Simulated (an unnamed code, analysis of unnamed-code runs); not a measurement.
**TeO2 (P4_12_12), nudged elastic band: V_O hop (2.6 Å) (q = +2)**

Aim: the barrier of one jump in TeO2 (P4_12_12) at charge +2: V_O hop (2.6 Å). The model is a cell of 48 host atoms with 1 O taken out; O is the atom that moves.

Main program and level: unnamed code; plane-wave PAW DFT, LDA; nudged elastic band between two relaxed defect structures at fixed charge in a uniform background.

This is a report of a sequence of runs, with most program output left out.

## (1) Set-up

The cell holds 47 atoms: 16 Te and 31 O. Cell: a = 9.969 Å, b = 9.969 Å, c = 9.969 Å, α = 123.2°, β = 123.2°, γ = 84.6°. It derives from TeO2 (space group P4_12_12). Nearest the centre at fractional (0.379, 0.252, 0.317): O33 at 1.31 Å, Te9 at 1.52 Å, O29 at 2.52 Å, Te1 at 2.74 Å, O19 at 2.87 Å, O45 at 2.93 Å, Te3 at 3.07 Å, Te13 at 3.20 Å. The cell carries charge +2.

The cell's shortest repeat is 9.5 Å.

## (2) Relaxation of the start point, charge +2

A barrier is counted from a minimum, so both ends are relaxed first. Small random displacements break the symmetry of the ideal sites, so that the defect can distort if it gains by it. The charge of +2 is set by the electron count, and a uniform background keeps the cell neutral.

Input file qp2.start/input.yaml:

```yaml
crystal:
  lattice:
    - [-4.74415802, 4.74415802, 7.37272066]
    - [4.74415802, -4.74415802, 7.37272066]
    - [4.74415802, 4.74415802, -7.37272066]
  atoms:
    - { symbol: Te, position: [0.24350387, 0.24350387, 0.98700774] }
    - { symbol: Te, position: [0.24350387, 0.74350387, 0.48700774] }
    - { symbol: Te, position: [0.74350387, 0.24350387, 0.48700774] }
    - { symbol: Te, position: [0.74350387, 0.74350387, 0.98700774] }
    - { symbol: Te, position: [0.11850387, 0.13149613, 0.5] }
    - { symbol: Te, position: [0.11850387, 0.63149613, 0.0] }
    - { symbol: Te, position: [0.61850387, 0.13149613, 0.0] }
    - { symbol: Te, position: [0.61850387, 0.63149613, 0.5] }
[... 35 atom lines left out ...]
    - { symbol: O, position: [0.40416877, 0.09807075, 0.94584436] }
    - { symbol: O, position: [0.40416877, 0.59807075, 0.44584436] }
    - { symbol: O, position: [0.90416877, 0.09807075, 0.44584436] }
    - { symbol: O, position: [0.90416877, 0.59807075, 0.94584436] }
total_charge: 2
basis:
  ecutwfc: 420
  xc_grid: 2
hamiltonian:
  xc: lda
kpoints:
  mp_grid: { grid: [1, 1, 1], shift: [0.25, 0.25, 0.25] }
scf:
  occupations: { method: fixed }
  max_iter: 60
output:
  forces: true
relax:
  f_tol: 0.02
  max_steps: 70
  random_displacement: { amplitude: 0.03, seed: 8425 }
```

Launch:

```sh
> dft run input.yaml --threads 8 --pin off --max-ram 14131MiB --backend cpu --events-out ev --progress --plain --runs-dir out
```

Run time: 36 s. Hardware: 8 threads of Arm Neoverse V2, shared host; peak memory 1.2 GiB; 4.4 min of CPU time.

The steps of the relaxation:

| step | energy less that of the first step (eV) | largest force component (eV/Å) |
| --- | --- | --- |
| 1 | 0.0000 | 1.5532 |
| 2 | -0.9727 | 1.1330 |
| 3 | -1.4177 | 0.8545 |
| 4 | -1.6627 | 0.4203 |
| 5 | -1.7000 | 0.4158 |
| 6 | -1.7344 | 0.2173 |
| 7 | -1.7491 | 0.2763 |
| 8 | -1.7811 | 0.0876 |
| 9 | -1.7837 | 0.0590 |
| 10 | -1.7848 | 0.0138 |

The atoms that moved most (Å, from the sites as typed, ahead of the random displacement):

| atom | dx | dy | dz | length |
| --- | --- | --- | --- | --- |
| Te9 | 0.233 | -0.158 | -0.420 | 0.506 |
| O19 | 0.204 | -0.142 | 0.094 | 0.266 |
| O40 | -0.195 | 0.035 | 0.087 | 0.217 |
| O27 | 0.140 | -0.155 | -0.042 | 0.213 |
| O24 | -0.180 | 0.092 | -0.007 | 0.202 |
| Te3 | -0.065 | 0.100 | 0.152 | 0.193 |
| O30 | 0.102 | 0.141 | 0.075 | 0.190 |
| Te5 | -0.140 | 0.104 | -0.075 | 0.189 |

Neighbours of O33 at the end:

| atom | distance (Å) |
| --- | --- |
| Te13 | 1.938 |
| Te9 | 2.035 |
| O41 | 2.689 |
| O31 | 2.760 |
| O29 | 2.762 |
| O17 | 2.862 |
| O23 | 2.886 |
| Te1 | 2.889 |

Among the atoms that came to bonding distance: O40–Te9 2.00 Å (from 2.68).

Read from the output:

- free energy: -126436.8388 eV
- largest move from the ideal geometry of this structure, a common shift of the far atoms taken out: 0.5142 Å

The relaxation gained 1.785 eV and ended with a largest force component of 0.014 eV/Å.

## (3) Relaxation of the end point, charge +2

The end point is relaxed in the same cell and settings, so that the two energies compare.

Input file qp2.end/input.yaml:

```yaml
crystal:
  lattice:
    - [-4.74415802, 4.74415802, 7.37272066]
    - [4.74415802, -4.74415802, 7.37272066]
    - [4.74415802, 4.74415802, -7.37272066]
  atoms:
    - { symbol: Te, position: [0.24350387, 0.24350387, 0.98700774] }
    - { symbol: Te, position: [0.24350387, 0.74350387, 0.48700774] }
    - { symbol: Te, position: [0.74350387, 0.24350387, 0.48700774] }
[... 5 atom lines left out ...]
    - { symbol: Te, position: [0.38149613, 0.36850387, 0.5] }
    - { symbol: Te, position: [0.38149613, 0.86850387, 0.0] }
[... 2 atom lines left out ...]
    - { symbol: Te, position: [0.00649613, 0.00649613, 0.01299226] }
[... 3 atom lines left out ...]
    - { symbol: O, position: [0.08332441, 0.02916877, 0.80609802] }
[... 1 atom line left out ...]
    - { symbol: O, position: [0.58332441, 0.02916877, 0.30609802] }
    - { symbol: O, position: [0.58332441, 0.52916877, 0.80609802] }
[... 8 atom lines left out ...]
    - { symbol: O, position: [0.40222639, 0.20832441, 0.55415564] }
[... 3 atom lines left out ...]
    - { symbol: O, position: [0.537067, 0.337332, 0.439523] }
[... 10 atom lines left out ...]
    - { symbol: O, position: [0.40416877, 0.09807075, 0.94584436] }
    - { symbol: O, position: [0.40416877, 0.59807075, 0.44584436] }
[... 1 atom line left out ...]
    - { symbol: O, position: [0.90416877, 0.59807075, 0.94584436] }
total_charge: 2
basis:
  ecutwfc: 420
  xc_grid: 2
hamiltonian:
  xc: lda
kpoints:
  mp_grid: { grid: [1, 1, 1], shift: [0.25, 0.25, 0.25] }
scf:
  occupations: { method: fixed }
  max_iter: 60
output:
  forces: true
relax:
  f_tol: 0.02
  max_steps: 70
  random_displacement: { amplitude: 0.03, seed: 8425 }
```

Wall time 46 s (8 threads); peak memory 1.2 GiB; 5.6 min of CPU time.

The steps of the relaxation:

| step | energy less that of the first step (eV) | largest force component (eV/Å) |
| --- | --- | --- |
| 1 | 0.0000 | 1.6749 |
| 2 | -0.9939 | 1.2092 |
| 3 | -1.4380 | 0.8422 |
| 4 | -1.6784 | 0.3949 |
| 5 | -1.6118 | 1.2498 |
| 6 | -1.7631 | 0.4245 |
| 7 | -1.7814 | 0.1418 |
| 8 | -1.7447 | 0.2408 |
| 9 | -1.7875 | 0.0286 |
| 10 | -1.7882 | 0.0333 |
| 11 | -1.7887 | 0.0287 |
| 12 | -1.7889 | 0.0064 |
| 13 | -1.7889 | 0.0064 |

Relaxation steps 5, 8 were tried and not accepted.

The atoms that moved most (Å, from the sites as typed, ahead of the random displacement):

| atom | dx | dy | dz | length |
| --- | --- | --- | --- | --- |
| Te13 | -0.160 | -0.233 | -0.420 | 0.506 |
| O29 | -0.140 | -0.201 | 0.092 | 0.262 |
| O28 | 0.037 | 0.194 | 0.087 | 0.216 |
| O45 | 0.089 | 0.180 | -0.009 | 0.201 |
| Te9 | 0.099 | 0.066 | 0.150 | 0.192 |
| Te4 | 0.104 | 0.139 | -0.075 | 0.189 |
| O21 | 0.139 | -0.101 | 0.072 | 0.186 |
| O41 | 0.107 | -0.105 | -0.104 | 0.183 |

Neighbours of O33 at the end:

| atom | distance (Å) |
| --- | --- |
| Te9 | 1.885 |
| Te3 | 2.175 |
| O27 | 2.678 |
| O45 | 2.723 |
| Te8 | 2.771 |
| O19 | 2.804 |
| O29 | 2.806 |
| O20 | 2.868 |

Among the atoms that came to bonding distance: Te13–O28 2.00 Å (from 2.68).

Numbers from this step:

| Property | Result |
| --- | --- |
| free energy | -126436.8389 eV |
| largest move from the ideal geometry of this structure, a common shift of the far atoms taken out | 0.5136 Å |

The relaxation gained 1.789 eV and ended with a largest force component of 0.0064 eV/Å. The end lies within 1 meV of the start.

## (4) Nudged elastic band, charge +2

5 movable images are laid between the ends on a pair-potential path, which keeps atoms from colliding in the first guess. Each image feels the true force across the path and a spring force along it. The highest image is set to climb to the top of the path.

This step: plane-wave PAW DFT, LDA; nudged elastic band between two relaxed defect structures at fixed charge in a uniform background.

Input file qp2.neb/input.yaml:

```yaml
crystal:
  lattice:
    - [-4.74415802, 4.74415802, 7.37272066]
    - [4.74415802, -4.74415802, 7.37272066]
    - [4.74415802, 4.74415802, -7.37272066]
  atoms:
    - { symbol: Te, position: [0.24153649, 0.24249952, 0.98052527] }
    - { symbol: Te, position: [0.24728146, 0.74353188, 0.48763496] }
    - { symbol: Te, position: [0.76413553, 0.24676583, 0.49049003] }
    - { symbol: Te, position: [0.74001314, 0.73814607, 0.9763316] }
    - { symbol: Te, position: [0.12419693, 0.11149463, 0.49604314] }
    - { symbol: Te, position: [0.12028267, 0.63234762, 0.00346453] }
    - { symbol: Te, position: [0.6136089, 0.12980155, -0.00501825] }
    - { symbol: Te, position: [0.61363269, 0.63329807, 0.50058229] }
    - { symbol: Te, position: [0.33616952, 0.36439429, 0.50771374] }
    - { symbol: Te, position: [0.38357995, 0.8692505, 0.00290999] }
    - { symbol: Te, position: [0.88124007, 0.36539748, -0.00131333] }
    - { symbol: Te, position: [0.87973907, 0.87003593, 0.50290308] }
    - { symbol: Te, position: [0.00664913, 0.00533094, 0.01502447] }
    - { symbol: Te, position: [-0.00017909, 0.51730418, 0.50920746] }
    - { symbol: Te, position: [0.51225715, 0.00868165, 0.51411861] }
    - { symbol: Te, position: [0.51282092, 0.51126603, 0.02125819] }
    - { symbol: O, position: [0.07951307, 0.03248163, 0.81109923] }
    - { symbol: O, position: [0.0808187, 0.53440875, 0.31118727] }
    - { symbol: O, position: [0.57451977, 0.05688093, 0.31244713] }
    - { symbol: O, position: [0.58041822, 0.52123859, 0.78459323] }
    - { symbol: O, position: [0.47914403, 0.01763375, 0.69007633] }
    - { symbol: O, position: [0.47380026, 0.52264073, 0.19283588] }
    - { symbol: O, position: [0.97551851, 0.01636302, 0.19375942] }
    - { symbol: O, position: [0.98209216, 0.50762496, 0.68445624] }
    - { symbol: O, position: [0.21284075, 0.2735679, 0.79369129] }
    - { symbol: O, position: [0.21469521, 0.78157031, 0.30458123] }
    - { symbol: O, position: [0.70341667, 0.28866529, 0.30438246] }
    - { symbol: O, position: [0.7175406, 0.78655561, 0.80429847] }
    - { symbol: O, position: [0.40605331, 0.21270643, 0.57411193] }
    - { symbol: O, position: [0.42204494, 0.72391194, 0.07959499] }
    - { symbol: O, position: [0.90862042, 0.21213716, 0.06391084] }
    - { symbol: O, position: [0.91172114, 0.71586651, 0.57199919] }
    - { symbol: O, position: [0.22483066, 0.17076431, 0.21619098] }
    - { symbol: O, position: [0.22673114, 0.65413257, 0.69374603] }
    - { symbol: O, position: [0.72927767, 0.16132346, 0.69619948] }
    - { symbol: O, position: [0.73290064, 0.66122159, 0.20420457] }
    - { symbol: O, position: [0.04460358, 0.35301165, 0.9499606] }
    - { symbol: O, position: [0.04392034, 0.86075563, 0.45692774] }
    - { symbol: O, position: [0.54382045, 0.85036278, 0.95025581] }
    - { symbol: O, position: [0.1613339, 0.3309412, 0.53702913] }
    - { symbol: O, position: [0.15008575, 0.84016798, 0.04323202] }
    - { symbol: O, position: [0.64748181, 0.34167818, 0.04435803] }
    - { symbol: O, position: [0.65370326, 0.83988427, 0.54501677] }
    - { symbol: O, position: [0.39457003, 0.09265039, 0.92735819] }
    - { symbol: O, position: [0.39722493, 0.59376924, 0.43617764] }
    - { symbol: O, position: [0.90110912, 0.10229645, 0.43664264] }
    - { symbol: O, position: [0.89931433, 0.59579813, 0.92976453] }
total_charge: 2
basis:
  ecutwfc: 420
  xc_grid: 2
hamiltonian:
  xc: lda
kpoints:
  mp_grid: { grid: [1, 1, 1], shift: [0.25, 0.25, 0.25] }
scf:
  occupations: { method: fixed }
  max_iter: 60
output:
  forces: true
neb:
  images: 5
  f_tol: 0.05
  climbing: true
  initial_path: idpp
  max_iterations: 45
  order_check: true
  final_atoms:
    - { symbol: Te, position: [0.23766156, 0.23623529, 0.97575975] }
    - { symbol: Te, position: [0.24138405, 0.74289757, 0.48335936] }
    - { symbol: Te, position: [0.74328477, 0.2362376, 0.4792163] }
[... 5 atom lines left out ...]
    - { symbol: Te, position: [0.39837406, 0.38685798, 0.51307251] }
    - { symbol: Te, position: [0.38557826, 0.86426468, -0.00548577] }
[... 2 atom lines left out ...]
    - { symbol: Te, position: [-0.04681761, -0.04105288, -0.03275019] }
[... 5 atom lines left out ...]
    - { symbol: O, position: [0.59199451, 0.01714731, 0.29734064] }
    - { symbol: O, position: [0.58936044, 0.52386055, 0.79444929] }
[... 6 atom lines left out ...]
    - { symbol: O, position: [0.72771781, 0.27042051, 0.30142025] }
[... 1 atom line left out ...]
    - { symbol: O, position: [0.38695567, 0.19749267, 0.51380928] }
[... 3 atom lines left out ...]
    - { symbol: O, position: [0.52346166, 0.32588465, 0.41011183] }
[... 10 atom lines left out ...]
    - { symbol: O, position: [0.40562517, 0.09643333, 0.94664739] }
    - { symbol: O, position: [0.42220766, 0.60460756, 0.4698748] }
[... 1 atom line left out ...]
    - { symbol: O, position: [0.90635786, 0.59839414, 0.95469328] }
```

It took 8.9 min on 8 threads; peak memory 4.7 GiB.

The path, image by image:

| image | path (Å) | energy (eV) | O33: x, y, z (Å) |
| --- | --- | --- | --- |
| 0 | 0.000 | 0.0000 | 0.769, 1.282, 1.323 |
| 1 | 0.661 | 0.0629 | 0.803, 1.292, 1.398 |
| 2 | 1.323 | 0.4566 | 0.785, 1.477, 1.640 |
| 3 | 1.984 | 0.6794 | 0.772, 1.819, 2.083 |
| 4 | 2.683 | 0.5097 | 0.753, 2.276, 2.502 |
| 5 | 3.383 | 0.1268 | 0.812, 2.684, 2.897 |
| 6 | 4.082 | -0.0001 | 1.008, 2.883, 3.238 |

Read from the output:

* free energy: -126436.1594 eV
* barrier forward: 0.6794 eV
* barrier backward: 0.6795 eV
* end less start: -1.11e-4 eV
* hop length: 2.508 Å

Track of the atom that was set to move:

| image | x (Å) | y (Å) | z (Å) | nearest neighbour | distance (Å) |
| --- | --- | --- | --- | --- | --- |
| 0 | 0.769 | 1.282 | 1.323 | Te | 1.938 |
| 1 | 0.803 | 1.292 | 1.398 | Te | 1.966 |
| 2 | 0.785 | 1.477 | 1.64 | Te | 1.952 |
| 3 | 0.772 | 1.819 | 2.083 | Te | 1.859 |
| 4 | 0.753 | 2.276 | 2.502 | Te | 1.845 |
| 5 | 0.812 | 2.684 | 2.897 | Te | 1.871 |
| 6 | 1.008 | 2.883 | 3.238 | Te | 1.885 |

The band met its tolerance of 0.05 eV/Å after 12 iterations, with image 3 on top (the start counts as 0). O33, which moves farthest between the ends, has 2 Te at 1.94 to 2.03 Å nearest at the start and 1 Te at 1.86 Å at the top.

## (5) Outcome

* barrier forward: 0.68 eV
* barrier backward: 0.68 eV
* end less start: 0.00 eV
* hop length: 2.51 Å
* band iterations, as the log counts them: 12

**Reading.** The top of the band lies 0.68 eV above the start and 0.68 eV above the end. With an assumed prefactor of 1e13 per second it gives one hop a second along this one path at about 260 K; whether such hops link up through the crystal wasn't checked. No image-charge correction is applied; it largely cancels along a path if the charge stays localised alike. What this leaves open: one k-point off the zone centre stands for the whole zone; spin–orbit coupling, which can matter with heavy atoms, is left out.

[Logs are printed without paths, hosts, clocks, repeated set-up lines and the standing remarks that a program may print on its own settings, such as how far it seeks lower states.]

[Hosts, paths, dates, database ids (printed as entryN), source tags and the programs' standing remarks are cut or masked in the printed files.]
